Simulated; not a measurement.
## ZnO (zincite): band edges against volume

How do the gap and the masses of ZnO (zincite) follow its volume? The cell was relaxed beforehand at this level; its volume lies 0.8 % under that of the starting entry.

Method: DFT r2SCAN, scalar-relativistic, plane waves, PAW; PAW set soft_1.

Report form: the programs' logs are mostly left out.

### 1. Set-up

It takes space group P6_3mc (No. 186, hexagonal). Conventional cell: a = 3.235 Å, b = 3.235 Å, c = 5.211 Å, α = 90.00°, β = 90.00°, γ = 120.00°. Nearest to Zn lie 4 O at 1.97 to 1.98 Å. Nearest to O lie 4 Zn at 1.97 to 1.98 Å. Farther neighbours and most contacts between anions are not listed.

### 2. Tight relaxation

The runs that follow take small differences, which need a base closer to rest than an ordinary relaxation gives.

Input file input.yaml:

```yaml
crystal:
  lattice:
    - [3.2352092634, 0.0, 0.0]
    - [-1.6176046317, 2.8017734087, 0.0]
    - [0.0, 0.0, 5.2108005502]
  atoms:
    - { symbol: Zn, position: [0.3333333333, 0.6666666667, 0.4996591124] }
    - { symbol: Zn, position: [0.6666666667, 0.3333333333, -0.0003408876] }
    - { symbol: O, position: [0.6666666667, 0.3333333333, 0.3793508876] }
    - { symbol: O, position: [0.3333333333, 0.6666666667, 0.8793508876] }
kpoints:
  mp_grid: { grid: [9, 9, 4] }
hamiltonian:
  xc: r2scan
  pseudopotentials: { kind: paw, paw: { folder: soft_1 } }
scf:
  occupations: { method: fixed }
output:
  forces: true
  stress: true
  eigenvalues: true
basis:
  ecutwfc: 600.0
relax:
  adjacent_minimum: "off"
  f_tol: 0.001
  max_steps: 60
  cell: { stress_tol: 0.01 }
```

Command:

```sh
$ dft run input.yaml --threads 4 --pin off --max-ram 9216MiB --backend cpu --events-out ev --progress --plain --runs-dir out
```

It took 14 s on 4 threads of Intel Xeon at 2.50GHz (Skylake/Cascade Lake), shared host; peak memory 0.5 GiB; 48 s of CPU time.

Little changed from the start: no atom moved by 0.005 Å and no cell edge by 0.1 %.

A gap read on the k-mesh alone can miss the band edges.

Numbers from this step:

```yaml
free_energy: -7789.8746 eV
pressure: -4.15e-4 GPa
energy_per_atom: -1947.4687 eV
volume_per_atom: 11.81 Å³/atom
vbm_k: 0, 0, 0
cbm_k: 0, 0, 0
gap_on_the_ground_state_mesh: 1.235 eV
direct_gap_on_the_ground_state_mesh: 1.235 eV
```

### 3. Cell, V/V0 = 1

Only what the input leaves free is relaxed, among it some of the cell's degrees of freedom.

The unstrained member of the series.

input.yaml, as its differences from that of step 2:

```diff
@@ -16,3 +16,3 @@
 scf:
-  occupations: { method: fixed }
+  occupations: { method: gaussian, width: 0.02 }
 output:
@@ -27,2 +27,2 @@
   max_steps: 60
-  cell: { stress_tol: 0.01 }
+  cell: { stress_tol: 0.02, fix: [volume] }
```

Wall time 14 s (4 threads); peak memory 0.5 GiB; 50 s of CPU time.

Little changed from the start: no atom moved by 0.005 Å and no cell edge by 0.1 %.

The pressure is 0.00 GPa.

### 4. Band edges, V/V0 = 1

Central differences along 13 directions give the curvature at each extremum. Two step lengths are used, which the caption names.

input.yaml, the sections that differ from step 3:

```yaml
scf:
  occupations: { method: gaussian, width: 0.01 }
  n_extra_bands: 10
output:
  eigenvalues: true
  eigenstates:
    kpoints:
      - [0.0, 0.0, 0.0]
      - [0.004119196, -0.002059598, 0.0]
      - [0.0, 0.003567329, 0.0]
      - [0.0, 0.0, 0.006634597]
      - [0.002912712, 0.001066126, 0.0]
      - [0.002912712, -0.003978838, 0.0]
      - [0.002912712, -0.001456356, 0.004691369]
      - [0.002912712, -0.001456356, -0.004691369]
      [... 98 more points cut here ...]
checkpoint:
  read: start.run
  write: ck
  compress: false
  write_wavefunctions: false
  write_every: 100000
# crystal, kpoints, hamiltonian, basis: as in step 3
# relax: removed
```

Run time: 14 s. Hardware: 4 threads; peak memory 0.51 GiB; 53 s of CPU time.

Principal masses from central differences at 0.008 and 0.03 1/Å; none where several bands meet, where no mass tensor could be fitted or where the gap at the point is too small for a parabola. Band extrema:

```tsv
band	point	k1	k2	k3	valleys in the zone	degeneracy	E - E_VBM (eV)	direct gap there (eV)	m1 (m_e)	m2 (m_e)	m3 (m_e)	DOS mass of one valley (m_e)	conductivity mass (m_e)	non-parabolicity (1/eV)
conduction	Γ	0	0	0	1	1	1.235	1.235	0.188	0.189	0.189	0.188	0.188	-
valence	Γ	0	0	0	1	2	0	1.235	-	-	-	-	-	-
```

The gap is 1.235 eV.

### 5. Cell, V/V0 = 0.98

The volume is imposed; shape and ions relax where symmetry leaves them free.

The cell differs from the one that the last finished run ended in (a 3.235 → 3.213 Å, b 3.235 → 3.213 Å, c 5.211 → 5.176 Å).

Input file input.yaml:

```yaml
crystal:
  lattice:
    - [3.2134957953, 0.0, 0.0]
    - [-1.6067478977, 2.7829689937, 0.0]
    - [0.0, 0.0, 5.1758276807]
  atoms:
    - { symbol: Zn, position: [0.3333333333, 0.6666666667, 0.4996591124] }
    - { symbol: Zn, position: [0.6666666667, 0.3333333333, -0.0003408876] }
    - { symbol: O, position: [0.6666666667, 0.3333333333, 0.3793508876] }
    - { symbol: O, position: [0.3333333333, 0.6666666667, 0.8793508876] }
kpoints:
  mp_grid: { grid: [9, 9, 4] }
hamiltonian:
  xc: r2scan
  pseudopotentials: { kind: paw, paw: { folder: soft_1 } }
scf:
  occupations: { method: gaussian, width: 0.02 }
output:
  forces: true
  stress: true
  eigenvalues: true
basis:
  ecutwfc: 600.0
relax:
  adjacent_minimum: "off"
  f_tol: 0.001
  max_steps: 60
  cell: { stress_tol: 0.02, fix: [volume] }
```

It took 19 s on 4 threads; peak memory 0.51 GiB; 67 s of CPU time.

Little changed from the start: no atom moved by 0.005 Å and no cell edge by 0.1 %.

The pressure is 3.16 GPa.

### 6. Band edges, V/V0 = 0.98

Input file input.yaml:

```yaml
crystal:
  lattice:
    - [3.2136027904, 0.0, 0.0]
    - [-1.6068013952, 2.7830616541, 0.0]
    - [0.0, 0.0, 5.175483034]
  atoms:
    - { symbol: Zn, position: [0.3333333333, 0.6666666667, 0.4996510973] }
    - { symbol: Zn, position: [0.6666666667, 0.3333333333, -0.0003489027] }
    - { symbol: O, position: [0.6666666667, 0.3333333333, 0.3793589027] }
    - { symbol: O, position: [0.3333333333, 0.6666666667, 0.8793589027] }
kpoints:
  mp_grid: { grid: [9, 9, 4] }
hamiltonian:
  xc: r2scan
  pseudopotentials: { kind: paw, paw: { folder: soft_1 } }
scf:
  occupations: { method: gaussian, width: 0.01 }
  n_extra_bands: 10
output:
  eigenvalues: true
  eigenstates:
    kpoints:
      - [0.0, 0.0, 0.0]
      - [0.004091686, -0.002045843, 0.0]
      - [0.0, 0.003543504, 0.0]
      - [0.0, 0.0, 0.00658963]
      - [0.002893259, 0.001059006, 0.0]
      - [0.002893259, -0.003952265, 0.0]
      - [0.002893259, -0.00144663, 0.004659572]
      - [0.002893259, -0.00144663, -0.004659572]
      [... 98 more points cut here ...]
basis:
  ecutwfc: 600.0
checkpoint:
  read: start.run
  write: ck
  compress: false
  write_wavefunctions: false
  write_every: 100000
```

Elapsed: 14 s, on 4 threads; peak memory 0.51 GiB.

Principal masses from central differences at 0.008 and 0.03 1/Å; none where several bands meet, where no mass tensor could be fitted or where the gap at the point is too small for a parabola. Band extrema:

```tsv
band	point	k1	k2	k3	valleys in the zone	degeneracy	E - E_VBM (eV)	direct gap there (eV)	m1 (m_e)	m2 (m_e)	m3 (m_e)	DOS mass of one valley (m_e)	conductivity mass (m_e)	non-parabolicity (1/eV)
conduction	Γ	0	0	0	1	1	1.264	1.264	0.192	0.194	0.194	0.193	0.193	-
valence	Γ	0	0	0	1	2	0	1.264	-	-	-	-	-	-
```

The gap is 1.264 eV, +29 meV against the first member of the series.

### 7. Cell, V/V0 = 1.02

The cell differs from the one that the last finished run ended in (a 3.214 → 3.257 Å, b 3.214 → 3.257 Å, c 5.175 → 5.245 Å).

Input file input.yaml:

```yaml
crystal:
  lattice:
    - [3.2566351147, 0.0, 0.0]
    - [-1.6283175574, 2.8203287402, 0.0]
    - [0.0, 0.0, 5.2453101688]
  atoms:
    - { symbol: Zn, position: [0.3333333333, 0.6666666667, 0.4996591124] }
    - { symbol: Zn, position: [0.6666666667, 0.3333333333, -0.0003408876] }
    - { symbol: O, position: [0.6666666667, 0.3333333333, 0.3793508876] }
    - { symbol: O, position: [0.3333333333, 0.6666666667, 0.8793508876] }
kpoints:
  mp_grid: { grid: [9, 9, 4] }
hamiltonian:
  xc: r2scan
  pseudopotentials: { kind: paw, paw: { folder: soft_1 } }
scf:
  occupations: { method: gaussian, width: 0.02 }
output:
  forces: true
  stress: true
  eigenvalues: true
basis:
  ecutwfc: 600.0
relax:
  adjacent_minimum: "off"
  f_tol: 0.001
  max_steps: 60
  cell: { stress_tol: 0.02, fix: [volume] }
```

It took 19 s on 4 threads; peak memory 0.51 GiB; 65 s of CPU time.

Little changed from the start: no atom moved by 0.005 Å and no cell edge by 0.1 %.

The pressure is -2.83 GPa.

### 8. Band edges, V/V0 = 1.02

Input file input.yaml:

```yaml
crystal:
  lattice:
    - [3.2564720913, 0.0, 0.0]
    - [-1.6282360457, 2.8201875578, 0.0]
    - [0.0, 0.0, 5.2458353566]
  atoms:
    - { symbol: Zn, position: [0.3333333333, 0.6666666667, 0.4996723625] }
    - { symbol: Zn, position: [0.6666666667, 0.3333333333, -0.0003276375] }
    - { symbol: O, position: [0.6666666667, 0.3333333333, 0.3793376375] }
    - { symbol: O, position: [0.3333333333, 0.6666666667, 0.8793376375] }
kpoints:
  mp_grid: { grid: [9, 9, 4] }
hamiltonian:
  xc: r2scan
  pseudopotentials: { kind: paw, paw: { folder: soft_1 } }
scf:
  occupations: { method: gaussian, width: 0.01 }
  n_extra_bands: 10
output:
  eigenvalues: true
  eigenstates:
    kpoints:
      - [0.0, 0.0, 0.0]
      - [0.004146269, -0.002073135, 0.0]
      - [0.0, 0.003590774, 0.0]
      - [0.0, 0.0, 0.006679205]
      - [0.002931855, 0.001073133, 0.0]
      - [0.002931855, -0.004004988, 0.0]
      - [0.002931855, -0.001465927, 0.004722911]
      - [0.002931855, -0.001465927, -0.004722911]
      [... 98 more points cut here ...]
basis:
  ecutwfc: 600.0
checkpoint:
  read: start.run
  write: ck
  compress: false
  write_wavefunctions: false
  write_every: 100000
```

It took 15 s on 4 threads; peak memory 0.52 GiB; 56 s of CPU time.

Principal masses from central differences at 0.008 and 0.03 1/Å; none where several bands meet, where no mass tensor could be fitted or where the gap at the point is too small for a parabola. Band extrema:

```tsv
band	point	k1	k2	k3	valleys in the zone	degeneracy	E - E_VBM (eV)	direct gap there (eV)	m1 (m_e)	m2 (m_e)	m3 (m_e)	DOS mass of one valley (m_e)	conductivity mass (m_e)	non-parabolicity (1/eV)
conduction	Γ	0	0	0	1	1	1.205	1.205	0.184	0.186	0.186	0.185	0.185	-
valence	Γ	0	0	0	1	2	0	1.205	-	-	-	-	-	-
```

The gap is 1.205 eV, -29 meV against the first member of the series.

### 9. Cell, V/V0 = 0.96

The cell differs from the one that the last finished run ended in (a 3.256 → 3.191 Å, b 3.256 → 3.191 Å, c 5.246 → 5.140 Å).

Input file input.yaml:

```yaml
crystal:
  lattice:
    - [3.1914848594, 0.0, 0.0]
    - [-1.5957424297, 2.763906964, 0.0]
    - [0.0, 0.0, 5.1403756935]
  atoms:
    - { symbol: Zn, position: [0.3333333333, 0.6666666667, 0.4996591124] }
    - { symbol: Zn, position: [0.6666666667, 0.3333333333, -0.0003408876] }
    - { symbol: O, position: [0.6666666667, 0.3333333333, 0.3793508876] }
    - { symbol: O, position: [0.3333333333, 0.6666666667, 0.8793508876] }
kpoints:
  mp_grid: { grid: [9, 9, 4] }
hamiltonian:
  xc: r2scan
  pseudopotentials: { kind: paw, paw: { folder: soft_1 } }
scf:
  occupations: { method: gaussian, width: 0.02 }
output:
  forces: true
  stress: true
  eigenvalues: true
basis:
  ecutwfc: 600.0
relax:
  adjacent_minimum: "off"
  f_tol: 0.001
  max_steps: 60
  cell: { stress_tol: 0.02, fix: [volume] }
```

It took 28 s on 4 threads; peak memory 0.57 GiB.

Little changed from the start: no atom moved by 0.005 Å and no cell edge by 0.1 %.

The pressure is 6.68 GPa.

### 10. Band edges, V/V0 = 0.96

Input file input.yaml:

```yaml
crystal:
  lattice:
    - [3.1920268198, 0.0, 0.0]
    - [-1.5960134099, 2.7643763155, 0.0]
    - [0.0, 0.0, 5.1386303175]
  atoms:
    - { symbol: Zn, position: [0.3333333333, 0.6666666667, 0.4996121308] }
    - { symbol: Zn, position: [0.6666666667, 0.3333333333, -0.0003878692] }
    - { symbol: O, position: [0.6666666667, 0.3333333333, 0.3793978692] }
    - { symbol: O, position: [0.3333333333, 0.6666666667, 0.8793978692] }
kpoints:
  mp_grid: { grid: [9, 9, 4] }
hamiltonian:
  xc: r2scan
  pseudopotentials: { kind: paw, paw: { folder: soft_1 } }
scf:
  occupations: { method: gaussian, width: 0.01 }
  n_extra_bands: 10
output:
  eigenvalues: true
  eigenstates:
    kpoints:
      - [0.0, 0.0, 0.0]
      - [0.004064215, -0.002032107, 0.0]
      - [0.0, 0.003519713, 0.0]
      - [0.0, 0.0, 0.006542707]
      - [0.002873834, 0.001051896, 0.0]
      - [0.002873834, -0.00392573, 0.0]
      - [0.002873834, -0.001436917, 0.004626393]
      - [0.002873834, -0.001436917, -0.004626393]
      [... 98 more points cut here ...]
basis:
  ecutwfc: 600.0
checkpoint:
  read: start.run
  write: ck
  compress: false
  write_wavefunctions: false
  write_every: 100000
```

The job ended after 16 s (4 threads; peak memory 0.55 GiB).

Principal masses from central differences at 0.008 and 0.03 1/Å; none where several bands meet, where no mass tensor could be fitted or where the gap at the point is too small for a parabola. Band extrema:

```tsv
band	point	k1	k2	k3	valleys in the zone	degeneracy	E - E_VBM (eV)	direct gap there (eV)	m1 (m_e)	m2 (m_e)	m3 (m_e)	DOS mass of one valley (m_e)	conductivity mass (m_e)	non-parabolicity (1/eV)
conduction	Γ	0	0	0	1	1	1.294	1.294	0.197	0.198	0.198	0.198	0.198	-
valence	Γ	0	0	0	1	2	0	1.294	-	-	-	-	-	-
```

The gap is 1.294 eV, +59 meV against the first member of the series.

### 11. Cell, V/V0 = 1.04

The cell differs from the one that the last finished run ended in (a 3.192 → 3.278 Å, b 3.192 → 3.278 Å, c 5.139 → 5.279 Å).

Input file input.yaml:

```yaml
crystal:
  lattice:
    - [3.2777826886, 0.0, 0.0]
    - [-1.6388913443, 2.8386430764, 0.0]
    - [0.0, 0.0, 5.2793715789]
  atoms:
    - { symbol: Zn, position: [0.3333333333, 0.6666666667, 0.4996591124] }
    - { symbol: Zn, position: [0.6666666667, 0.3333333333, -0.0003408876] }
    - { symbol: O, position: [0.6666666667, 0.3333333333, 0.3793508876] }
    - { symbol: O, position: [0.3333333333, 0.6666666667, 0.8793508876] }
kpoints:
  mp_grid: { grid: [9, 9, 4] }
hamiltonian:
  xc: r2scan
  pseudopotentials: { kind: paw, paw: { folder: soft_1 } }
scf:
  occupations: { method: gaussian, width: 0.02 }
output:
  forces: true
  stress: true
  eigenvalues: true
basis:
  ecutwfc: 600.0
relax:
  adjacent_minimum: "off"
  f_tol: 0.001
  max_steps: 60
  cell: { stress_tol: 0.02, fix: [volume] }
```

The job ended after 24 s (4 threads; peak memory 0.51 GiB).

The pressure is -5.38 GPa.

### 12. Band edges, V/V0 = 1.04

Input file input.yaml:

```yaml
crystal:
  lattice:
    - [3.2771753751, 0.0, 0.0]
    - [-1.6385876876, 2.8381171275, 0.0]
    - [0.0, 0.0, 5.2813284656]
  atoms:
    - { symbol: Zn, position: [0.3333333333, 0.6666666667, 0.4997100495] }
    - { symbol: Zn, position: [0.6666666667, 0.3333333333, -0.0002899505] }
    - { symbol: O, position: [0.6666666667, 0.3333333333, 0.3792999505] }
    - { symbol: O, position: [0.3333333333, 0.6666666667, 0.8792999505] }
kpoints:
  mp_grid: { grid: [9, 9, 4] }
hamiltonian:
  xc: r2scan
  pseudopotentials: { kind: paw, paw: { folder: soft_1 } }
scf:
  occupations: { method: gaussian, width: 0.01 }
  n_extra_bands: 10
output:
  eigenvalues: true
  eigenstates:
    kpoints:
      - [0.0, 0.0, 0.0]
      - [0.004172629, -0.002086315, 0.0]
      - [0.0, 0.003613603, 0.0]
      - [0.0, 0.0, 0.006724396]
      - [0.002950494, 0.001079956, 0.0]
      - [0.002950494, -0.00403045, 0.0]
      - [0.002950494, -0.001475247, 0.004754866]
      - [0.002950494, -0.001475247, -0.004754866]
      [... 98 more points cut here ...]
basis:
  ecutwfc: 600.0
checkpoint:
  read: start.run
  write: ck
  compress: false
  write_wavefunctions: false
  write_every: 100000
```

Wall time 14 s (4 threads); peak memory 0.52 GiB.

Principal masses from central differences at 0.008 and 0.03 1/Å; none where several bands meet, where no mass tensor could be fitted or where the gap at the point is too small for a parabola. Band extrema:

```tsv
band	point	k1	k2	k3	valleys in the zone	degeneracy	E - E_VBM (eV)	direct gap there (eV)	m1 (m_e)	m2 (m_e)	m3 (m_e)	DOS mass of one valley (m_e)	conductivity mass (m_e)	non-parabolicity (1/eV)
conduction	Γ	0	0	0	1	1	1.176	1.176	0.18	0.182	0.182	0.181	0.181	-
valence	Γ	0	0	0	1	2	0	1.176	-	-	-	-	-	-
```

The gap is 1.176 eV, -59 meV against the first member of the series.

### 13. Cell, V/V0 = 0.94

The cell differs from the one that the last finished run ended in (a 3.277 → 3.169 Å, b 3.277 → 3.169 Å, c 5.281 → 5.104 Å).

Input file input.yaml:

```yaml
crystal:
  lattice:
    - [3.1691660532, 0.0, 0.0]
    - [-1.5845830266, 2.7445783109, 0.0]
    - [0.0, 0.0, 5.1044278343]
  atoms:
    - { symbol: Zn, position: [0.3333333333, 0.6666666667, 0.4996591124] }
    - { symbol: Zn, position: [0.6666666667, 0.3333333333, -0.0003408876] }
    - { symbol: O, position: [0.6666666667, 0.3333333333, 0.3793508876] }
    - { symbol: O, position: [0.3333333333, 0.6666666667, 0.8793508876] }
kpoints:
  mp_grid: { grid: [9, 9, 4] }
hamiltonian:
  xc: r2scan
  pseudopotentials: { kind: paw, paw: { folder: soft_1 } }
scf:
  occupations: { method: gaussian, width: 0.02 }
output:
  forces: true
  stress: true
  eigenvalues: true
basis:
  ecutwfc: 600.0
relax:
  adjacent_minimum: "off"
  f_tol: 0.001
  max_steps: 60
  cell: { stress_tol: 0.02, fix: [volume] }
```

Elapsed: 39 s, on 4 threads; peak memory 0.57 GiB; 2.3 min of CPU time.

The pressure is 10.60 GPa.

### 14. Band edges, V/V0 = 0.94

Input file input.yaml:

```yaml
crystal:
  lattice:
    - [3.1701292836, 0.0, 0.0]
    - [-1.5850646418, 2.7454124929, 0.0]
    - [0.0, 0.0, 5.1013263878]
  atoms:
    - { symbol: Zn, position: [0.3333333333, 0.6666666667, 0.4995527029] }
    - { symbol: Zn, position: [0.6666666667, 0.3333333333, -0.0004472971] }
    - { symbol: O, position: [0.6666666667, 0.3333333333, 0.3794572971] }
    - { symbol: O, position: [0.3333333333, 0.6666666667, 0.8794572971] }
kpoints:
  mp_grid: { grid: [9, 9, 4] }
hamiltonian:
  xc: r2scan
  pseudopotentials: { kind: paw, paw: { folder: soft_1 } }
scf:
  occupations: { method: gaussian, width: 0.01 }
  n_extra_bands: 10
output:
  eigenvalues: true
  eigenstates:
    kpoints:
      - [0.0, 0.0, 0.0]
      - [0.004036334, -0.002018167, 0.0]
      - [0.0, 0.003495568, 0.0]
      - [0.0, 0.0, 0.00649521]
      - [0.002854119, 0.00104468, 0.0]
      - [0.002854119, -0.003898799, 0.0]
      - [0.002854119, -0.00142706, 0.004592807]
      - [0.002854119, -0.00142706, -0.004592807]
      [... 98 more points cut here ...]
basis:
  ecutwfc: 600.0
checkpoint:
  read: start.run
  write: ck
  compress: false
  write_wavefunctions: false
  write_every: 100000
```

Run time: 16 s. Hardware: 4 threads; peak memory 0.54 GiB; 58 s of CPU time.

Principal masses from central differences at 0.008 and 0.03 1/Å; none where several bands meet, where no mass tensor could be fitted or where the gap at the point is too small for a parabola. Band extrema:

```tsv
band	point	k1	k2	k3	valleys in the zone	degeneracy	E - E_VBM (eV)	direct gap there (eV)	m1 (m_e)	m2 (m_e)	m3 (m_e)	DOS mass of one valley (m_e)	conductivity mass (m_e)	non-parabolicity (1/eV)
conduction	Γ	0	0	0	1	1	1.324	1.324	0.202	0.202	0.202	0.202	0.202	-
valence	Γ	0	0	0	1	2	0	1.324	-	-	-	-	-	-
```

The gap is 1.324 eV, +89 meV against the first member of the series.

(Part 1 of 2 ends here.)

[Launcher and loader lines and one remark on files are left out of these logs.]

[Logs are printed without paths, hosts, clocks, repeated set-up lines and the standing remarks that a program may print on its own settings, such as how far it seeks lower states.]

[Hosts, paths, dates, database ids (printed as entryN), source tags and the programs' standing remarks are cut or masked in the printed files.]
